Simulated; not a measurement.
**A failed many-body run on Mg2Ge (Fm-3m)**

A first try at the G0W0 gap of Mg2Ge (Fm-3m), what the program said, and an input that works.

Calculated with an electronic-structure code; G0W0 on PBE, plane waves, PAW; PAW set soft_1.

The database entry behind the starting cell differs from later determinations by our own check (0.1 to 0.3 % short, probably kX units), so it need not match the best structure at ambient conditions.

## 1. The starting structure

The structure is cubic, space group Fm-3m (No. 225). Conventional cell: a = 6.378 Å, b = 6.378 Å, c = 6.378 Å, α = 90.00°, β = 90.00°, γ = 90.00°. Nearest to Mg lie 4 Ge at 2.76 Å. Nearest to Ge lie 8 Mg at 2.76 Å. Farther neighbours are not listed.

The cell and positions come from the Crystallography Open Database and are kept as given unless a step says otherwise.

## 2. First try

Contents of input.yaml:

```yaml
crystal:
  lattice:
    - [0.0, 3.189, 3.189]
    - [3.189, 0.0, 3.189]
    - [3.189, 3.189, 0.0]
  atoms:
    - { symbol: Mg, position: [0.25, 0.25, 0.25] }
    - { symbol: Mg, position: [0.75, 0.75, 0.75] }
    - { symbol: Ge, position: [0.0, 0.0, 0.0] }
kpoints:
  mp_grid: { grid: [4, 4, 4] }
hamiltonian:
  xc: pbe
  pseudopotentials: { kind: paw, paw: { folder: soft_1 } }
scf:
  occupations: { method: fixed }
gw:
  n_empty_bands: 4
  ecut_chi: 40
  qp_bands: [v2, c2]
  qp_kpoints: band_edges
  screening: { model: contour_deformation }
```

Launch:

```sh
$ dft run input.yaml --threads 24 --pin off --max-ram 82944MiB --backend cuda --events-out ev --progress --plain --runs-dir out --devices 1 --max-vram 78GiB
```

Numbers of over 12 decimals in the logs are rounded to 6 here.

Log:

```text
GPUs: using 1 of 1 available (devices: 1).
Engine: dft, aarch64-unknown-linux-gnu
Pseudopotentials: kind: paw
Pseudopotential: Mg, paw, valence charge 10, recommended cutoff 420 eV (normal), soft_1/Mg.paw
Pseudopotential: Ge, paw, valence charge 14, recommended cutoff 420 eV (normal), soft_1/Ge.paw
Functional definition: PBE
  parameter kappa = 0.804
  parameter beta = 0.066725
  exchange = pbe_x(kappa = kappa, mu = beta*pi^2/3)
  correlation = pbe_c(beta = beta)
device memory: the entry about to start is reckoned to put 2.5 GiB on a device that reports 180.1 GiB free (of which the cap on the GPU budget leaves the run 78.0 GiB)
GPU FFT provider: cuFFT
GPU libraries: cuBLAS 13.8.1, cuFFT 12.4.0, cuSOLVER 12.3.2
GPU matrix products: emulated (plane waves: as basis.precision tells), large ones in fixed point in workspaces of 1.00 GiB
Crystal: 3 atoms, lattice volume = 64.862 Å³
Basis set: ecut = 420 eV, 1243 PW (Γ)
Bands: 21, of which v1, the nominal top of the filled ones, is band 17 counted from 1 (16 counted from 0)
Symmetry: 48 space group operations
Space group: Fm-3m (ITA 225), of the structure as read, at distance tolerance 4.0e-5 Å
k-points: 8 of 64
Non-local potential: Mg, projectors of the file, l = 0: 3, l = 1: 2, l = 2: 1
Non-local potential: Ge, projectors of the file, l = 0: 2, l = 1: 2, l = 2: 3, l = 3: 1
PAW form: soft (Blöchl's): semilocal exchange-correlation on the pseudo side does not see the compensation charge
PAW one-centre angular grid: Mg, 110 points (default); XC on 64 Gauss nodes
PAW one-centre angular grid: Ge, 590 points (default); XC on 64 Gauss nodes
Initial density: superposition of atomic densities (chi_scale 0.1, normalization cell, long waves kept (reshape's long-wave potential 0.00 eV rms))
Initial wavefunctions: pseudopotential atomic-orbital guess
GPU buffer pool allocated for 32768 grid points (all kernels)
GPU transforms: local potential and band sums: pruned to the plane-wave sphere, on 30×32×32
Functional: x = pbe(κ = 0.804, μ = 0.219515), c = pbe(β = 0.066725)
SCF iter   1: F=—  HF=-8143.286061 eV  |F-HF|=—  |Δ(HF+E_count)|=         —  Δρ=3.38e-2  dr2=6.19e-1  ethr=3.10e-3  ⟨swp⟩=4.9  Hψ=666  notcnv=0  defer=9
preconditioner: auto → none  [insulator: Δε(μ)=0.250 eV  Ē_g=7.455 eV  n_scr=14 (ndim 8)  ℏωp=13.0 eV  f_vac=0.000  ε∞_Penn≈4.1]
SCF iter   2: F=—  HF=-8143.214597 eV  |F-HF|=—  |Δ(HF+E_count)|=   7.15e-2  Δρ=1.43e-2  dr2=1.01e-1  ethr=1.82e-3  ⟨swp⟩=2.0  Hψ=319  notcnv=0  defer=10
SCF iter   3: F=—  HF=-8143.237818 eV  |F-HF|=—  |Δ(HF+E_count)|=   2.32e-2  Δρ=2.99e-3  dr2=4.39e-3  ethr=2.96e-4  ⟨swp⟩=2.0  Hψ=259  notcnv=0  defer=12
SCF iter   4: F=—  HF=-8143.237716 eV  |F-HF|=—  |Δ(HF+E_count)|=   1.02e-4  Δρ=1.36e-3  dr2=5.97e-4  ethr=1.29e-5  ⟨swp⟩=2.0  Hψ=268  notcnv=0  defer=12
SCF iter   5: F=—  HF=-8143.237922 eV  |F-HF|=—  |Δ(HF+E_count)|=   2.07e-4  Δρ=2.61e-4  dr2=3.90e-5  ethr=1.76e-6  ⟨swp⟩=2.0  Hψ=260  notcnv=0  defer=12
SCF iter   6: F=—  HF=-8143.237908 eV  |F-HF|=—  |Δ(HF+E_count)|=   1.50e-5  Δρ=2.93e-5  dr2=3.59e-7  ethr=1.15e-7  ⟨swp⟩=2.0  Hψ=240  notcnv=0  defer=2
SCF iter   7: F=-8143.237907 eV  HF=-8143.237907 eV  |F-HF|=4.92e-9  |Δ(HF+E_count)|=   2.33e-7  Δρ=4.21e-6  dr2=5.36e-9  ethr=2.94e-10  ⟨swp⟩=5.9  Hψ=652  notcnv=0
SCF 1 converged in 7 iterations: F = -8143.237907 eV  dr2 = 5.36e-9
[...]
device memory: the entry about to start is reckoned to put 3.7 GiB on a device that reports 180.2 GiB free (of which the cap on the GPU budget leaves the run 78.0 GiB)
NSCF: frozen V_eff on 8 k-points
[...]
device memory: the entry about to start is reckoned to put 2.6 GiB on a device that reports 181.0 GiB free (of which the cap on the GPU budget leaves the run 78.0 GiB)
NSCF: frozen V_eff on 8 k-points
G₀W₀ screening: q 1/8
[... further progress lines ...]
device memory: the entry about to start is reckoned to put 0.3 GiB on a device that reports 182.3 GiB free (of which the cap on the GPU budget leaves the run 78.0 GiB)
NSCF: frozen V_eff on 1 k-points
device memory: the entry about to start is reckoned to put 0.3 GiB on a device that reports 182.3 GiB free (of which the cap on the GPU budget leaves the run 78.0 GiB)
NSCF: frozen V_eff on 1 k-points
device memory: the entry about to start is reckoned to put 0.3 GiB on a device that reports 182.3 GiB free (of which the cap on the GPU budget leaves the run 78.0 GiB)
NSCF: frozen V_eff on 1 k-points
SCF converged after 7 iterations
Free energy (F): -8143.237907 eV
Harris-Foulkes:  -8143.237907 eV  (|F-HF|=4.92e-9)
Internal energy: -8143.237907 eV  (E = F + TS)
E sigma→0 (E₀):  -8143.237907 eV
Fermi energy:    6.936928 eV
--- Per-component energies (eV) ---
  E_band       = -851.721954
  E_kinetic    = 233.718967
  E_local      = -5703.368206  (includes V_loc(G=0)·N_el)
  E_nonlocal   = 607.978826
  E_hartree    = 2262.127389
  E_xc         = -124.924769
  E_vxc        = -133.946377  (∫ρ·V_xc dr)
  E_paw        = -2616.239241  (= ΣΔE_a)
  E_vpaw       = -380.361207  (= ΣTr[D̂ρ^β])
  E_aug_tail   = -0.000322  (compensation charges beyond the density's cutoff)
  E_ewald      = -2802.530551
  E_smearing   = -0.000000  (= −TS)
  E_closure    = -0.000000  (closes the sum)
  Σ components = -8143.237907   (vs F -8143.237907, Δ=0.00e0)
--- Band table (eV; the first three rows and the last of 8) ---
  k-point 0: bands = [... 13 lower, -2.8211, 6.9369, 6.9369, 6.9369, 7.9880, 9.7247, 9.7247, 9.7247]
  k-point 1: bands = [... 13 lower, -2.3224, 3.9199, 6.4874, 6.4874, 8.3264, 10.1600, 10.1600, 11.7162]
  k-point 2: bands = [... 13 lower, -1.5664, 2.0547, 6.1964, 6.1964, 7.9291, 9.6580, 9.6580, 11.7378]
  k-point 7: bands = [... 13 lower, -1.0658, 3.2339, 3.2339, 4.2080, 9.6950, 10.6409, 10.6935, 10.6935]
--- G₀W₀: contour deformation, 8 samples at zero and on the imaginary axis and 2 off it, 64 q-points, 4 empty bands' worth ---
  eigenvalues of the whole cell's RPA ε∞ on this k-mesh (on a slab, of 1 + 4πα/V) = 38.2437, 38.2437, 38.2437; static W/v taken at q = 0 is 0.026148
  gw.qp_kpoints: band_edges: 6 of 8 stored k-points solved, in 1 pass; an edge of the gap read off the rows below is read off those points alone
    valence top: of the k-points left out ik 5 came nearest to being solved in a further pass, in band 17 (counted from 1, as in the quasiparticle table): it holds the edge there only if its correction is more favourable than any solved in that band by at least 0.840 eV; those differ by 0.410 eV
    conduction bottom: of the k-points left out ik 5 came nearest to being solved in a further pass, in band 18 (counted from 1, as in the quasiparticle table): it holds the edge there only if its correction is more favourable than any solved in that band by at least 1.669 eV; those differ by 0.688 eV
  `?` marks the rows in doubt; gw_qp.tsv's column doubts and the gw_qp event give each row's grounds
    ik  band        ε_KS         Σx   Σc(E_QP)       V_xc       Z   E_QP_lin       E_QP  E_QP is
     0    16      6.9369   -13.1164     2.2163   -11.8031  0.7812     7.8272     7.8398  root
     0    17      6.9369   -13.1164     2.2163   -11.8031  0.7812     7.8272     7.8398  root
     0    18      7.9880    -7.9977    -2.3831   -12.0701  0.7925     9.7111     9.6772  root
     0    19      9.7247    -6.2251    -2.3199   -10.2189  0.7885    11.4202    11.3986  root
     1    16      6.4874   -13.0656     2.2462   -11.6214  0.7749     7.2805     7.2894  root
     1    17      6.4874   -13.0656     2.2462   -11.6214  0.7749     7.2805     7.2894  root
     1    18      8.3264    -7.2842    -2.3446   -11.2381  0.7893     9.9607     9.9357  root
     1    19     10.1600    -5.7729    -2.4573    -9.9193  0.7914    11.8861    11.8493  root
     2    16      6.1964   -13.2103     2.3477   -11.5933  0.7685     6.9185     6.9271  root
     2    17      6.1964   -13.2103     2.3477   -11.5933  0.7685     6.9185     6.9271  root
     2    18      7.9291    -7.5117    -2.3219   -11.3755  0.7893     9.4927     9.4710  root
     2    19      9.6580    -5.2987    -2.4561    -9.3105  0.7927    11.2368    11.2137  root
     3    16      5.6346   -12.9116     2.4310   -11.1153  0.7537     6.2587     6.2693  root
     3    17      5.6346   -12.9116     2.4310   -11.1153  0.7537     6.2587     6.2693  root
[...]
4    18      7.9227    -5.6488    -2.3250    -9.2692  0.7902     9.2209     9.2181  root
     4    19     10.2293    -6.0509    -2.5158   -10.2548  0.7940    11.9602    11.9175  root
     6    16      4.9103   -13.1297     2.6928   -10.9302  0.7430     5.3991     5.4037  root
     6    17      4.9103   -13.1297     2.6928   -10.9302  0.7430     5.3991     5.4037  root
     6    18      7.0431    -5.0799    -2.2953    -8.3769  0.7882     8.0783     8.0448  root ?
     6    19      7.4510    -6.6920    -2.1174   -10.2158  0.7907     8.8609     8.8574  root
```

It took 1.7 s on 1 × NVIDIA GB200 (shared by 2 runs) with 24 threads of Arm Neoverse V2, shared host; peak memory 1.1 GiB; 3.8 s of CPU time.

**Diagnosis.**

The run ended normally, though the input holds a fault or crude settings.

The fault: four empty bands in G0W0. The sums over empty states are cut off almost at the gap, so screening and correlation are far from complete.

It printed a gap of 0.20 eV, which is an artefact of the settings.

## 3. A better input

G0W0 replaces the xc potential by the self-energy, built once from these orbitals. Only a window of levels is corrected, while the sums run over the empty bands that the input names. This step takes PAW set soft_1 files.

input.yaml, as its differences from that of step 2:

```diff
@@ -17,4 +17,4 @@
 gw:
-  n_empty_bands: 4
-  ecut_chi: 40
+  n_empty_bands: 193
+  ecut_chi: 120
   qp_bands: [v2, c2]
```

Log:

```text
GPUs: using 1 of 1 available (devices: 1).
[...]
GPU FFT provider: cuFFT
GPU libraries: cuBLAS 13.8.1, cuFFT 12.4.0, cuSOLVER 12.3.2
[...]
Crystal: 3 atoms, lattice volume = 64.862 Å³
Basis set: ecut = 420 eV, 1243 PW (Γ)
Bands: 21, of which v1, the nominal top of the filled ones, is band 17 counted from 1 (16 counted from 0)
[... 1 set-up line as in the run before ...]
[...]
k-points: 8 of 64
[...]
GPU buffer pool allocated for 32768 grid points (all kernels)
[...]
SCF iter   1: F=—  HF=-8143.286061 eV  |F-HF|=—  |Δ(HF+E_count)|=         —  Δρ=3.38e-2  dr2=6.19e-1  ethr=3.10e-3  ⟨swp⟩=4.9  Hψ=666  notcnv=0  defer=9
[...]
SCF iter   7: F=-8143.237907 eV  HF=-8143.237907 eV  |F-HF|=4.92e-9  |Δ(HF+E_count)|=   2.33e-7  Δρ=4.21e-6  dr2=5.36e-9  ethr=2.94e-10  ⟨swp⟩=5.9  Hψ=652  notcnv=0
SCF 1 converged in 7 iterations: F = -8143.237907 eV  dr2 = 5.36e-9
[...]
0    16      6.9369   -13.1164     0.8116   -11.8031  0.7537     6.4319     6.4351  root
     0    17      6.9369   -13.1164     0.8116   -11.8031  0.7537     6.4319     6.4351  root
     0    18      7.9880    -7.9977    -3.9606   -12.0701  0.7630     8.1000     8.0998  root
     0    19      9.7247    -6.2251    -4.0397   -10.2189  0.7452     9.6788     9.6787  root
     1    16      6.4874   -13.0656     0.9381   -11.6214  0.7506     5.9770     5.9813  root
     1    17      6.4874   -13.0656     0.9381   -11.6214  0.7506     5.9770     5.9813  root
     1    18      8.3264    -7.2842    -3.9082   -11.2381  0.7584     8.3721     8.3720  root
     1    19     10.1600    -5.7729    -4.2111    -9.9193  0.7468    10.0955    10.0954  root
[...]
6    16      4.9103   -13.1297     1.6522   -10.9302  0.7303     4.3559     4.3631  root
     6    17      4.9103   -13.1297     1.6522   -10.9302  0.7303     4.3559     4.3631  root
     6    18      7.0431    -5.0799    -3.4487    -8.3769  0.7673     6.8913     6.8915  root
     6    19      7.4510    -6.6920    -3.5612   -10.2158  0.7623     7.4136     7.4136  root
[key lines of the parts left out:]
SCF converged after 7 iterations
Free energy (F): -8143.237907 eV
Fermi energy:    6.936928 eV
```

Elapsed: 2.3 s, on 1 × NVIDIA GB200 (shared by 2 runs) with 24 threads; peak memory 1.3 GiB; 6.1 s of CPU time.

This step gave:

| Quantity | Value |
| --- | --- |
| bands summed | 210 |
| RPA ε∞ on this mesh (eigenvalues) | 37.80, 37.80, 37.80 |
| plane waves in the screening matrix | 181 |
| q-points in the mesh | 64 |
| G0W0 gap on the mesh | 0.4563 eV |
| k of the valence top | 0, 0, 0 |
| k of the conduction bottom | 0, -0.5, -0.5 |
| starting gap on the mesh | 0.1062 eV |
| Z at the valence top | 0.7537 |
| Z at the conduction bottom | 0.7673 |
| least direct G0W0 gap on the computed points | 1.665 eV |

The gap on the mesh goes from 0.11 eV to 0.46 eV, a correction of +0.35 eV. Between the two edge states, bare exchange in place of the xc potential would open the gap by 4.61 eV, and correlation takes back 4.26 eV.

## 4. Outcome

```yaml
first_try: converged after 1.7 s
better_run: G0W0 gap on the mesh 0.46 eV (4×4×4 mesh, 193 empty bands, screening to 120 eV, PAW set soft_1 files)
```

In words: The second run differs in: empty bands and screening cutoff (eV). Bands and cutoff are finite, so the gap is not at the basis limit. The miss can reach some tenths of an eV and take either sign; the mesh is an error of its own. The 4×4×4 mesh is coarse for this cell (its supercell is 18 Å along the shortest edge). The RPA ε∞ on it, from the PBE start, is 37.80; such meshes misread the long-range screening, most where the gap is narrow. The RPA ε∞ on this mesh reaches over 25; with a narrow direct gap a coarse mesh can overstate it, and the correction is then too small. The many-body steps are scalar-relativistic: spin-orbit coupling is not in them.

[Paths, hosts, dates, memory and timing lines, banners, echoed tables and standing remarks are left out of the program output.]

[Logs are printed without paths, hosts, clocks, repeated set-up lines and the standing remarks that a program may print on its own settings, such as how far it seeks lower states.]

[Runs of the session that timed out or met a known fault of the program may be left out.]

[Cells called generated may have been cut or substituted from an entry of the Crystallography Open Database or the Materials Project.]

[Hosts, paths, dates, database ids (printed as entryN), source tags and the programs' standing remarks are cut or masked in the printed files.]
